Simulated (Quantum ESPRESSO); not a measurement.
# C (Diamond): phonons by level of theory, part 3 of 4

Wanted: the same phonon run on C (Diamond) at several levels.

Quantum ESPRESSO 7.5; DFT LDA, scalar-relativistic, plane waves, PseudoDojo norm-conserving pseudopotentials.

So far, highest optical zone-centre mode (no LO-TO term) (cm⁻¹): step 6 (modes with the sum rule) 1322.

**9. Zone-centre response, PBE, PseudoDojo NC**

Level of this step: DFT PBE, scalar-relativistic, plane waves, PseudoDojo norm-conserving pseudopotentials (Quantum ESPRESSO).

It starts from a fresh copy of the ground state of step 8.

ph.in

```
phonons
&inputph
   prefix = 'x'
   outdir = './tmp'
   fildyn = 'g.dyn'
   tr2_ph = 1.0d-18
   epsil = .true.
/
0.000000000000 0.000000000000 0.000000000000
```

On the command line:

```
$ OMP_NUM_THREADS=1 mpirun -n 4 ph.x -nk 4 -in ph.in > ph.out
```

Log:

```text
[banners, grids, parts of the stress and lines that vanish by symmetry left out]
[banner, memory and clock lines left out]
Program PHONON v.7.5

[...]
Exchange-correlation= PBE
                           (   1   4   3   4   0   0   0)
[...]
kinetic-energy cut-off    =      82.0000  Ry
     charge density cut-off    =     328.0000  Ry
     convergence threshold     =      1.0E-18
[...]
Exchange-correlation= PBE
                           (   1   4   3   4   0   0   0)
[...]
q = (   0.0000000   0.0000000   0.0000000 )
     49 Sym.Ops. (with q -> -q+G )
     G cutoff =  189.3145  (   7727 G-vectors)     FFT grid: ( 32, 32, 32)
     number of k points=    47
[...]
Mode symmetry, O_h (m-3m)  point group:
[...]
Dielectric constant
[...]
End of electric fields calculation
          Dielectric constant in cartesian axis
          (       5.785073346      -0.000000000      -0.000000000 )
[...]
Ey  (       -0.00000       -0.00125        0.00000 )
      Ez  (       -0.00000        0.00000       -0.00125 )
           atom    2  C     Mean Z*:       -0.00125
      Ex  (       -0.00125        0.00000        0.00000 )
      Ey  (        0.00000       -0.00125       -0.00000 )
      Ez  (        0.00000       -0.00000       -0.00125 )
          Effective charges Sum: Mean:       -0.00251
[...]
Effective charges (d Force / dE) in cartesian axis with asr applied:
           atom    1  C     Mean Z*:       -0.00000
[...]
atom    2  C     Mean Z*:        0.00000
[...]
q = (    0.000000000   0.000000000   0.000000000 )
[...]
freq (    1) =      -0.027782 [THz] =      -0.926703 [cm-1]
     freq (    2) =      -0.027782 [THz] =      -0.926703 [cm-1]
     freq (    3) =      -0.027782 [THz] =      -0.926703 [cm-1]
     freq (    4) =      38.682163 [THz] =    1290.298058 [cm-1]
     freq (    5) =      38.682163 [THz] =    1290.298058 [cm-1]
     freq (    6) =      38.682163 [THz] =    1290.298058 [cm-1]
[...]
Mode symmetry, O_h (m-3m)  point group:
     freq (   1-   3) =         -0.9  [cm-1]   --> T_1u G_15  G_4- I
     freq (   4-   6) =       1290.3  [cm-1]   --> T_2g G_25' G_5+ R
```

Run time: 22 s. Hardware: 4 MPI ranks of Intel Xeon at 2.70GHz, shared host; 84 s of CPU time.

This step gave:

* miss of the charge sum rule: 0.0025 e
* largest acoustic frequency at the zone centre before the sum rule: -0.93 cm⁻¹
* highest optical zone-centre mode (no LO-TO term): 1290 cm⁻¹
* lowest optical zone-centre mode: 1290 cm⁻¹
* mean high-frequency dielectric constant: 5.785

Born charge (rows field, columns displacement), before the sum rule (e), principal values of the symmetric part by kind of site:

```
atom  atoms with these values      low   middle     high     mean
  C1                        2  -0.0012  -0.0012  -0.0012  -0.0012
```

In full for C1:

```
-0.0012  0.0000  0.0000
 0.0000 -0.0012  0.0000
 0.0000  0.0000 -0.0012
```

The acoustic modes at Γ come out as far as 0.9 cm⁻¹ from zero, where they should vanish, a small numerical error; the Born charges miss their sum rule by 0.0025 e, which is good.

**10. Modes with the sum rule, PBE, PseudoDojo NC**

dynmat.in

```
&input
   fildyn = 'g.dyn'
   asr = 'simple'
   fileig = 'dynmat.eig'
   lperm = .true.
/
```

On the command line:

```
$ dynmat.x -in dynmat.in > dynmat.out
```

Log:

```text
[banners, grids, parts of the stress and lines that vanish by symmetry left out]
[banner, memory and clock lines left out]
Program DYNMAT v.7.5

     Reading Dynamical Matrix from file g.dyn
     ...Force constants read
     ...epsilon and Z* read
     A direction for q was not specified:TO-LO splitting will be absent

     Polarizability (A^3 units)
     multiply by 0.385353 for Clausius-Mossotti correction
         4.339822   -0.000000   -0.000000
        -0.000000    4.339822   -0.000000
[...]
IR activities are in (D/A)^2/amu units

# mode   [cm-1]    [THz]      IR
    1      0.00    0.0000    0.0000
    2      0.00    0.0000    0.0000
    3      0.00    0.0000    0.0000
    4   1290.30   38.6822    0.0000
    5   1290.30   38.6822    0.0000
    6   1290.30   38.6822    0.0000

Electronic dielectric permittivity tensor (relative, adimensional)
[...]
... with zone-center polar mode contributions
[...]
0.000000    5.785073    0.000000
         0.000000    0.000000    5.785073
```

Wall time 0.7 s (1 thread).

Unit eigenvectors of the mass-weighted matrix after the sum rule; no LO-TO term. Modes at Γ:

```
mode  frequency (cm⁻¹)  symmetry
   1               0.0  acoustic
   2               0.0  acoustic
   3               0.0  acoustic
   4            1290.3       T2g
   5            1290.3       T2g
   6            1290.3       T2g
```

With PBE and PseudoDojo NC the highest optical mode lies at 1290 cm⁻¹, -2.4 % from the first level, in a cell 3.0 % larger.

**11. Check by a frozen phonon, PBE, PseudoDojo NC**

The atoms are moved along one mode, by 0.015 Å at most in any Cartesian component, and the restoring forces give its frequency without the response code: a check of the response kernel of this functional.

frozen.in

```
&control
   calculation = 'scf'
   prefix = 'x'
   outdir = './tmp'
   pseudo_dir = './pseudo'
   tprnfor = .true.
/
&system
   ibrav = 0
   nat = 2
   ntyp = 1
   ecutwfc = 82.0
   occupations = 'fixed'
   nbnd = 6
/
&electrons
   conv_thr = 1.0d-11
   mixing_beta = 0.7
   electron_maxstep = 100
/
ATOMIC_SPECIES
 C      12.0110  C.upf
CELL_PARAMETERS angstrom
     0.000000000    1.786162925    1.786162925
     1.786162925    0.000000000    1.786162925
     1.786162925    1.786162925    0.000000000
ATOMIC_POSITIONS crystal
 C     -0.004198945   0.004198945   0.004198945
 C      0.254198945   0.245801055   0.245801055
K_POINTS automatic
 10 10 10 0 0 0
```

On the command line:

```
$ OMP_NUM_THREADS=1 mpirun -n 4 pw.x -nk 4 -in frozen.in > frozen.out
```

Log:

```text
[banner, memory and clock lines left out]
Program PWSCF v.7.5

     Message from routine setup:
     using ibrav=0 with symmetry is DISCOURAGED, use correct ibrav instead

     G-vector sticks info

     bravais-lattice index     =            0
     lattice parameter (alat)  =       4.7735  a.u.
     unit-cell volume          =      76.9112 (a.u.)^3
     number of atoms/cell      =            2
     number of atomic types    =            1
     number of electrons       =         8.00
     number of Kohn-Sham states=            6
     kinetic-energy cutoff     =      82.0000  Ry
     charge density cutoff     =     328.0000  Ry
     scf convergence threshold =      1.0E-11
     mixing beta               =       0.7000
     number of iterations used =            8  plain     mixing
     Exchange-correlation= PBE
                           (   1   4   3   4   0   0   0)

     celldm(1)=   4.773478  celldm(2)=   0.000000  celldm(3)=   0.000000
     celldm(4)=   0.000000  celldm(5)=   0.000000  celldm(6)=   0.000000

     crystal axes: (cart. coord. in units of alat)
               a(1) = (   0.000000   0.707107   0.707107 )
               a(2) = (   0.707107   0.000000   0.707107 )
               a(3) = (   0.707107   0.707107   0.000000 )

     reciprocal axes: (cart. coord. in units 2 pi/alat)
               b(1) = ( -0.707107  0.707107  0.707107 )
               b(2) = (  0.707107 -0.707107  0.707107 )
               b(3) = (  0.707107  0.707107 -0.707107 )

     PseudoPot. # 1 for C  read from file:
     ./pseudo/C.upf
     Pseudo is Norm-conserving + core correction, Zval =  4.0
     Using radial grid of 1248 points,  4 beta functions with:
                l(1) =   0
                l(2) =   0
                l(3) =   1
                l(4) =   1

     atomic species   valence    mass     pseudopotential
     C                 4.00    12.01100     C ( 1.00)

      8 Sym. Ops., with inversion, found ( 4 have fractional translation)

   Cartesian axes

     site n.     atom                  positions (alat units)
         1        C      tau(   1) = (   0.0059382   0.0000000  -0.0000000  )
         2        C      tau(   2) = (   0.3476152   0.3535534   0.3535534  )

     number of k points=   171

     Number of k-points >= 100: set verbosity='high' to print them.

     Dense  grid:     7727 G-vectors     FFT dimensions: (  32,  32,  32)

     Initial potential from superposition of free atoms

     starting charge       7.9999, renormalised to       8.0000
     Starting wfcs are    8 randomized atomic wfcs

     per-process dynamical memory:    13.6 Mb

     Self-consistent Calculation

     iteration #  1     ecut=    82.00 Ry     beta= 0.70
     Davidson diagonalization with overlap
     ethr =  1.00E-02,  avg # of iterations =  3.1

     total energy              =     -24.06758171 Ry
     estimated scf accuracy    <       0.10937806 Ry

     iteration #  2     ecut=    82.00 Ry     beta= 0.70
     Davidson diagonalization with overlap
     ethr =  1.37E-03,  avg # of iterations =  1.4

     total energy              =     -24.07365984 Ry
     estimated scf accuracy    <       0.00314230 Ry

     iteration #  3     ecut=    82.00 Ry     beta= 0.70
     Davidson diagonalization with overlap
     ethr =  3.93E-05,  avg # of iterations =  5.4

     total energy              =     -24.07452317 Ry
     estimated scf accuracy    <       0.00007774 Ry

     iteration #  4     ecut=    82.00 Ry     beta= 0.70
     Davidson diagonalization with overlap
     c_bands:  1 eigenvalues not converged
     c_bands:  1 eigenvalues not converged
     ethr =  9.72E-07,  avg # of iterations =  5.8

     total energy              =     -24.07455225 Ry
     estimated scf accuracy    <       0.00000702 Ry

     iteration #  5     ecut=    82.00 Ry     beta= 0.70
     Davidson diagonalization with overlap
     ethr =  8.77E-08,  avg # of iterations =  2.0

     total energy              =     -24.07455325 Ry
     estimated scf accuracy    <       0.00000002 Ry

     iteration #  6     ecut=    82.00 Ry     beta= 0.70
     Davidson diagonalization with overlap
     ethr =  2.93E-10,  avg # of iterations =  4.8

     total energy              =     -24.07455330 Ry
     estimated scf accuracy    <          8.3E-09 Ry

     iteration #  7     ecut=    82.00 Ry     beta= 0.70
     Davidson diagonalization with overlap
     ethr =  1.03E-10,  avg # of iterations =  1.4

     total energy              =     -24.07455330 Ry
     estimated scf accuracy    <          1.9E-10 Ry

     iteration #  8     ecut=    82.00 Ry     beta= 0.70
     Davidson diagonalization with overlap
     ethr =  2.31E-12,  avg # of iterations =  2.9

     End of self-consistent calculation

     Number of k-points >= 100: set verbosity='high' to print the bands.

     highest occupied, lowest unoccupied level (ev):    13.7330   17.4738

!    total energy              =     -24.07455330 Ry
     estimated scf accuracy    <          2.4E-12 Ry

     The total energy is the sum of the following terms:
     one-electron contribution =       8.19214637 Ry
     hartree contribution      =       1.93767885 Ry
     xc contribution           =      -8.67247807 Ry
     ewald contribution        =     -25.53190046 Ry

     convergence has been achieved in   8 iterations

     Forces acting on atoms (cartesian axes, Ry/au):

     atom    1 type  1   force =    -0.04281715    0.00000000   -0.00000000
     atom    2 type  1   force =     0.04281715   -0.00000000    0.00000000

     Total force =     0.060553     Total SCF correction =     0.000000

     XML data file, charge density, pseudopotentials, collected wavefunctions
```

Run time: 5.8 s. Hardware: 4 MPI ranks.

Read from the output:

| Quantity | Value |
| --- | --- |
| gap on the k-mesh | 3.741 eV |
| frequency from the forces | 1289 cm⁻¹ |
| frequency from linear response | 1290 cm⁻¹ |

The forces give 1289.0 cm⁻¹ against 1290.3 cm⁻¹ from linear response after the sum rule.

**12. Relaxing the cell and atoms, PBEsol, PseudoDojo NC**

The potential files change with the level, under the same file names as before.

This step: DFT PBEsol, scalar-relativistic, plane waves, PseudoDojo norm-conserving pseudopotentials (Quantum ESPRESSO 7.5).

relax.in

```
&control
   calculation = 'vc-relax'
   prefix = 'x'
   outdir = './tmp'
   pseudo_dir = './pseudo'
   tprnfor = .true.
   tstress = .true.
   forc_conv_thr = 2.0d-05
   etot_conv_thr = 1.0d-07
   nstep = 40
/
&system
   ibrav = 0
   nat = 2
   ntyp = 1
   ecutwfc = 98
   occupations = 'fixed'
   nbnd = 6
/
&electrons
   conv_thr = 1.0d-11
   mixing_beta = 0.7
   electron_maxstep = 100
/
&ions
/
&cell
   press_conv_thr = 0.2
/
ATOMIC_SPECIES
 C      12.0110  C.upf
CELL_PARAMETERS angstrom
     0.000000000    1.768755643    1.768755643
     1.768755643    0.000000000    1.768755643
     1.768755643    1.768755643    0.000000000
ATOMIC_POSITIONS crystal
 C      0.000000000   0.000000000   0.000000000
 C      0.250000000   0.250000000   0.250000000
K_POINTS automatic
 10 10 10 0 0 0
```

On the command line:

```
$ OMP_NUM_THREADS=1 mpirun -n 4 pw.x -nk 4 -in relax.in > relax.out
```

Log:

```text
[banners, grids, parts of the stress and lines that vanish by symmetry left out]
[banner, memory and clock lines left out]
Program PWSCF v.7.5

[...]
kinetic-energy cutoff     =      98.0000  Ry
     charge density cutoff     =     392.0000  Ry
     scf convergence threshold =      1.0E-11
[...]
energy convergence thresh.=      1.0E-07
     force convergence thresh. =      2.0E-05
     press convergence thresh. =      2.0E-01
     Exchange-correlation= PBESOL
                           (   1   4  10   8   0   0   0)
[...]
48 Sym. Ops., with inversion, found (24 have fractional translation)
[...]
number of k points=    47
[...]
End of self-consistent calculation
[...]
highest occupied, lowest unoccupied level (ev):    13.8103   17.9438
!    total energy              =     -24.01669012 Ry
[...]
convergence has been achieved in   8 iterations
[...]
scf convergence threshold =      1.0E-13
[...]
press convergence thresh. =      2.0E-01
     Exchange-correlation= PBESOL
                           (   1   4  10   8   0   0   0)
[...]
48 Sym. Ops., with inversion, found (24 have fractional translation)
[...]
number of k points=    47
[...]
c_bands:  1 eigenvalues not converged
     c_bands:  2 eigenvalues not converged
[...]
End of self-consistent calculation
[...]
highest occupied, lowest unoccupied level (ev):    13.4863   17.5798
!    total energy              =     -24.01705490 Ry
[...]
convergence has been achieved in   9 iterations
[...]
atom    1 type  1   force =    -0.00000000    0.00000000    0.00000000
     atom    2 type  1   force =     0.00000000   -0.00000000   -0.00000000
     Total force =     0.000000     Total SCF correction =     0.000000
[...]
total   stress  (Ry/bohr**3)                   (kbar)     P=       -0.04
[...]
XML data file, charge density, pseudopotentials, collected wavefunctions
```

Run time: 8.2 s. Hardware: 4 MPI ranks; 31 s of CPU time.

Relaxation path:

```
step  energy less that of the first step (eV)  largest force (eV/Å)  pressure (GPa)  volume (Å³)
   1                                   0.0000                0.0000            8.18        11.07
   2                                   0.0039                0.0000          -10.23        11.54
   3                                  -0.0050                0.0000           -0.10        11.27
   4                                  -0.0050                0.0000            0.00        11.26
   5                                  -0.0050                0.0000            0.00        11.26
```

```
conventional cell, symmetrised  before  after  change
                         a (Å)   3.538  3.558  +0.6 %
                         b (Å)   3.538  3.558  +0.6 %
                         c (Å)   3.538  3.558  +0.6 %
              volume (Å³/atom)    5.53   5.63  +1.8 %
```

The relaxed structure:

```xyz
2
Lattice="0.0000 1.7792 1.7792 1.7792 0.0000 1.7792 1.7792 1.7792 0.0000" Properties=species:S:1:pos:R:3 pbc="T T T"
C     0.0000    0.0000    0.0000
C     0.8896    0.8896    0.8896
```

Read from the output:

```yaml
volume_per_atom: 5.632 Å³
pressure: -0.004 GPa
gap_on_the_k_mesh: 4.093 eV
```

The volume changes by +1.8 % from the cell with which this run began.

**13. Ground state, PBEsol, PseudoDojo NC**

scf.in

```
&control
   calculation = 'scf'
   prefix = 'x'
   outdir = './tmp'
   pseudo_dir = './pseudo'
   tprnfor = .true.
   tstress = .true.
/
&system
   ibrav = 0
   nat = 2
   ntyp = 1
   ecutwfc = 82.0
   occupations = 'fixed'
   nbnd = 6
/
&electrons
   conv_thr = 1.0d-12
   mixing_beta = 0.7
   electron_maxstep = 100
/
ATOMIC_SPECIES
 C      12.0110  C.upf
CELL_PARAMETERS angstrom
     0.000000000    1.779191130    1.779191130
     1.779191130    0.000000000    1.779191130
     1.779191130    1.779191130    0.000000000
ATOMIC_POSITIONS crystal
 C      0.000000000   0.000000000   0.000000000
 C      0.250000000   0.250000000   0.250000000
K_POINTS automatic
 10 10 10 0 0 0
```

On the command line:

```
$ OMP_NUM_THREADS=1 mpirun -n 4 pw.x -nk 4 -in scf.in > scf.out
```

Log:

```text
[banners, grids, parts of the stress and lines that vanish by symmetry left out]
[banner, memory and clock lines left out]
Program PWSCF v.7.5

[...]
kinetic-energy cutoff     =      82.0000  Ry
     charge density cutoff     =     328.0000  Ry
     scf convergence threshold =      1.0E-12
[...]
Exchange-correlation= PBESOL
                           (   1   4  10   8   0   0   0)
[...]
48 Sym. Ops., with inversion, found (24 have fractional translation)
[...]
number of k points=    47
[...]
c_bands:  1 eigenvalues not converged
[...]
End of self-consistent calculation
[...]
highest occupied, lowest unoccupied level (ev):    13.4863   17.5799
!    total energy              =     -24.01698572 Ry
[...]
convergence has been achieved in   9 iterations
[...]
atom    1 type  1   force =    -0.00000000    0.00000000   -0.00000000
     atom    2 type  1   force =     0.00000000   -0.00000000    0.00000000
     Total force =     0.000000     Total SCF correction =     0.000000
[...]
total   stress  (Ry/bohr**3)                   (kbar)     P=       -2.18
[...]
XML data file, charge density, pseudopotentials, collected wavefunctions
```

Run time: 3.3 s. Hardware: 4 MPI ranks.

Read from the output:

| Quantity | Value |
| --- | --- |
| pressure | -0.2180 GPa |
| gap on the k-mesh | 4.094 eV |

**14. Zone-centre response, PBEsol, PseudoDojo NC**

It starts from a fresh copy of the ground state of step 13.

ph.in is that of step 9.

On the command line:

```
$ OMP_NUM_THREADS=1 mpirun -n 4 ph.x -nk 4 -in ph.in > ph.out
```

Log:

```text
[banners, grids, parts of the stress and lines that vanish by symmetry left out]
[banner, memory and clock lines left out]
Program PHONON v.7.5

[...]
Exchange-correlation= PBESOL
                           (   1   4  10   8   0   0   0)
[...]
kinetic-energy cut-off    =      82.0000  Ry
     charge density cut-off    =     328.0000  Ry
     convergence threshold     =      1.0E-18
[...]
Exchange-correlation= PBESOL
                           (   1   4  10   8   0   0   0)
[...]
q = (   0.0000000   0.0000000   0.0000000 )
     49 Sym.Ops. (with q -> -q+G )
     G cutoff =  187.8396  (   7631 G-vectors)     FFT grid: ( 32, 32, 32)
     number of k points=    47
[...]
Mode symmetry, O_h (m-3m)  point group:
[...]
Dielectric constant
[...]
End of electric fields calculation
          Dielectric constant in cartesian axis
          (       5.807464314       0.000000000       0.000000000 )
[...]
Ey  (       -0.00000       -0.00135        0.00000 )
      Ez  (        0.00000       -0.00000       -0.00135 )
           atom    2  C     Mean Z*:       -0.00135
      Ex  (       -0.00135       -0.00000        0.00000 )
      Ey  (       -0.00000       -0.00135       -0.00000 )
      Ez  (        0.00000       -0.00000       -0.00135 )
          Effective charges Sum: Mean:       -0.00271
[...]
Effective charges (d Force / dE) in cartesian axis with asr applied:
           atom    1  C     Mean Z*:       -0.00000
[...]
atom    2  C     Mean Z*:        0.00000
[...]
q = (    0.000000000   0.000000000   0.000000000 )
[...]
freq (    1) =      -0.285430 [THz] =      -9.520925 [cm-1]
     freq (    2) =      -0.285430 [THz] =      -9.520925 [cm-1]
     freq (    3) =      -0.285430 [THz] =      -9.520925 [cm-1]
     freq (    4) =      39.134325 [THz] =    1305.380558 [cm-1]
     freq (    5) =      39.134325 [THz] =    1305.380558 [cm-1]
     freq (    6) =      39.134325 [THz] =    1305.380558 [cm-1]
[...]
Mode symmetry, O_h (m-3m)  point group:
     freq (   1-   3) =         -9.5  [cm-1]   --> T_1u G_15  G_4- I
     freq (   4-   6) =       1305.4  [cm-1]   --> T_2g G_25' G_5+ R
```

Elapsed: 24 s, on 4 MPI ranks; 93 s of CPU time.

Numbers from this step:

```yaml
miss_of_the_charge_sum_rule: 0.0027 e
largest_acoustic_frequency_at_the_zone_centre_before_the_sum_rule: -9.52 cm⁻¹
highest_optical_zone_centre_mode_no_lo_to_term: 1305 cm⁻¹
lowest_optical_zone_centre_mode: 1305 cm⁻¹
mean_high_frequency_dielectric_constant: 5.808
```

Born charge (rows field, columns displacement), before the sum rule (e), principal values of the symmetric part by kind of site:

```
atom  atoms with these values      low   middle     high     mean
  C1                        2  -0.0014  -0.0014  -0.0014  -0.0014
```

In full for C1:

```
-0.0014  0.0000  0.0000
 0.0000 -0.0014  0.0000
 0.0000  0.0000 -0.0014
```

The acoustic modes at Γ come out as far as 9.5 cm⁻¹ from zero, where they should vanish, a small numerical error; the Born charges miss their sum rule by 0.0027 e, which is good.

(Part 3 of 4 ends here.)

[Host names and launcher messages were left out of these logs when they were recorded.]

[Logs are printed without paths, hosts, clocks, repeated set-up lines and the standing remarks that a program may print on its own settings, such as how far it seeks lower states.]

[Hosts, paths, dates, database ids (printed as entryN), source tags and the programs' standing remarks are cut or masked in the printed files.]
